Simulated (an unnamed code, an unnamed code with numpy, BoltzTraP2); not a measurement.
# Strain and the band edges of C (Diamond), part 2 of 2

Wanted: volume and shear deformation potentials of C (Diamond), with elastic constants from the same runs.

unnamed code; DFT PBEsol, scalar-relativistic, plane waves, PAW.

So far. Step 7 (Strained cell: along z, -0.5 %): The run ends at a pressure of -2.60 GPa.

### Step 9. Strained cell: shear along [111], -0.5 %

The opposite sign, so that central differences cancel the even orders.

The cell differs from the one that the last finished run ended in (a 2.535 → 2.510 Å, b 2.535 → 2.510 Å, c 2.535 → 2.510 Å, α 59.3 → 60.7°, β 59.3 → 60.7°, γ 59.3 → 60.7°).

input.yaml

```yaml
crystal:
  lattice:
    - [-0.0178337, 1.77445315, 1.77445315]
    - [1.77445315, -0.0178337, 1.77445315]
    - [1.77445315, 1.77445315, -0.0178337]
  atoms:
    - { symbol: C, position: [0.5, 0.5, 0.5] }
    - { symbol: C, position: [0.75, 0.75, 0.75] }
kpoints:
  mp_grid: { grid: [8, 8, 8] }
hamiltonian:
  xc: pbesol
scf:
  occupations: { method: gaussian, width: 0.01 }
  n_extra_bands: 8
output:
  forces: true
  stress: true
  eigenvalues: true
  eigenstates:
    kpoints:
      - [0.0, 0.367020809, 0.367020809]
      - [0.367020809, 0.0, 0.367020809]
      - [0.367020809, 0.367020809, 0.0]
      - [0.0, 0.0, 0.0]
  write_potential: true
  volumetric_format: npy
relax:
  adjacent_minimum: "off"
  f_tol: 0.002
  max_steps: 30
```

Launch:

```sh
$ dft run input.yaml --threads 4 --pin off --max-ram 9216MiB --backend cpu --events-out ev --progress --plain --runs-dir out
```

Numbers of over 12 decimals in the logs are rounded to 6 here.

Log:

```text
[...]
Crystal: 2 atoms, lattice volume = 11.343 Å³
Basis set: ecut = 420 eV, 229 PW (Γ), exchange–correlation on 36×36×36 points (8 copies of the dense FFT grid, shifted against one another)
Bands: 12, of which v1, the nominal top of the filled ones, is band 4 counted from 1 (3 counted from 0)
Symmetry: 12 space group operations
[...]
k-point 64: bands = [-2.1869, -0.1803, 10.3350, 10.3350, 21.5840, 21.5840, 21.7689, 28.6952, ... 4 higher]
--- Relaxed structure (3 steps of the walk, 3 accepted, 0 SCFs on fresh bases) ---
  F+E_penalty+E_count = -493.32731866 eV   max|allowed force component| = 4.875e-5 eV/Å
  atoms:
    - { symbol: C, position: [0.499853, 0.499853, 0.499853] }
    - { symbol: C, position: [0.750147, 0.750147, 0.750147] }
[key lines of the parts left out:]
SCF converged after 7 iterations
Free energy (F): -493.327319 eV
Fermi energy:    15.305111 eV
P = ⅓ Tr σ = -4.6532 GPa (-46.532 kbar)
```

Elapsed: 0.59 s, on 4 threads of Intel Xeon Platinum 8559C (Emerald Rapids), shared host; peak memory 0.33 GiB.

From the run's Fermi level; bands 1 to 4 are filled. Levels at the listed points:

| k1 | k2 | k3 | band 2 (eV) | band 3 (eV) | band 4 (eV) | band 5 (eV) | band 6 (eV) | band 7 (eV) |
| --- | --- | --- | --- | --- | --- | --- | --- | --- |
| 0 | 0.367 | 0.367 | -10.32 | -7.824 | -7.616 | 1.984 | 4.733 | 12.86 |
| 0.367 | 0 | 0.367 | -10.32 | -7.824 | -7.616 | 1.984 | 4.733 | 12.86 |
| 0.367 | 0.367 | 0 | -10.32 | -7.824 | -7.616 | 1.984 | 4.733 | 12.86 |
| 0 | 0 | 0 | -2.029 | -2.029 | -1.985 | 3.388 | 3.388 | 3.791 |

### Step 10. Deformation potentials

Levels of different cells share no zero. Differences between bands need none; single edges are taken against the potential at the nuclei.

This step: DFT PBEsol, scalar-relativistic, plane waves, PAW (unnamed code with numpy post-processing).

This step gave:

```yaml
bulk_modulus: 432.1 GPa
conduction_volume_potential: -0.645 eV, from the electrostatic potential at the nuclei
valence_volume_potential: 1.635 eV, from the electrostatic potential at the nuclei
c11: 1046 GPa
c12: 125.2 GPa
c44: 558.6 GPa
shear_deformation_potential_b: -5.02 eV (Bir-Pikus, valence band at Γ)
shear_deformation_potential_d: -1.784 eV (Bir-Pikus, valence band at Γ)
u_of_the_delta_valleys: 23.70 eV, Herring-Vogt Xi_u of that conduction valley
effective_acoustic_potentials: 14.58, 7.79 eV, electrons and holes, as the scattering model takes them: the volume part, with a shear part where a uniaxial potential or b and d were obtained; below cubic symmetry the r.m.s. over the strain directions that were run, each counted once
volume_deformation_potential_of_the_gap: -2.28 eV, dE_gap/dlnV
pressure_coefficient_of_the_gap: 5.3 meV/GPa
```

Central differences at +-0.005; hydro per unit volume strain; trig: xy = yz = xz; mean over a degenerate set; potential at the nuclei: smooth potential under a Gaussian of 0.2 Å, mean over atoms; neither reference gives absolute potentials. Deformation, by row:

| strain | band | point | kx (Å⁻¹) | ky (Å⁻¹) | kz (Å⁻¹) | dE/d(strain), from the electrostatic potential at the nuclei (eV) | the same from the deepest semicore band (eV) | lowest branch less the mean (eV) | highest branch less the mean (eV) |
| --- | --- | --- | --- | --- | --- | --- | --- | --- | --- |
| hydro | conduction | Γ-X 0.73 | 1.293 | 0 | 0 | -0.645 | - | - | - |
| hydro | valence | Γ | 0 | 0 | 0 | 1.635 | - | 0 | 0 |
| zz | conduction | Γ-X 0.73 | 1.293 | 0 | 0 | -8.543 | - | - | - |
| zz | conduction | Γ-X 0.73 | 0 | 0 | 1.293 | 15.16 | - | - | - |
| zz | valence | Γ | 0 | 0 | 0 | 1.638 | - | -10.04 | 5.02 |
| trig | conduction | Γ-X 0.73 | 1.293 | 0 | 0 | 0.071 | - | - | - |
| trig | valence | Γ | 0 | 0 | 0 | -0.105 | - | -6.181 | 3.091 |

One per cent more volume, by uniform scaling, moves the gap of 4.01 eV by -23 meV.

### Step 11. Results

```
bulk modulus                            : 432.1 GPa
conduction volume potential             : -0.645 eV, from the electrostatic potential at the nuclei
valence volume potential                : 1.635 eV, from the electrostatic potential at the nuclei
C11                                     : 1046 GPa
C12                                     : 125.2 GPa
C44                                     : 558.6 GPa
shear deformation potential b           : -5.02 eV (Bir-Pikus, valence band at Γ)
shear deformation potential d           : -1.784 eV (Bir-Pikus, valence band at Γ)
Ξu of the Δ valleys                     : 23.70 eV, Herring-Vogt Xi_u of that conduction valley
effective acoustic potentials           : 14.58, 7.79 eV, electrons and holes, as the scattering model takes them: the volume part, with a shear part where a uniaxial potential or b and d were obtained; below cubic symmetry the r.m.s. over the strain directions that were run, each counted once
volume deformation potential of the gap : -2.28 eV, dE_gap/dlnV
pressure coefficient of the gap         : 5.3 meV/GPa
```

In words: The gap changes by -2.28 eV per unit of uniform volume strain, and by 5 meV per GPa of hydrostatic pressure. Uniform shrinking of the cell opens the gap. A stretch along a cube axis splits the equivalent conduction valleys, which repopulates them and changes the conductivity mass. Differences between bands need no reference. Shifts of a single edge depend on the reference, and the one used here is not absolute. The cell is held at the given size, where this functional leaves a pressure of -4.8 GPa; gaps, masses and elastic constants belong to that cell. Without spin–orbit coupling the valence top is threefold; the coupling would split off one band and change the heavy-hole masses.

[Launcher and loader lines and one remark on files are left out of these logs.]

[Logs are printed without paths, hosts, clocks, repeated set-up lines and the standing remarks that a program may print on its own settings, such as how far it seeks lower states.]

[Hosts, paths, dates, database ids (printed as entryN), source tags and the programs' standing remarks are cut or masked in the printed files.]
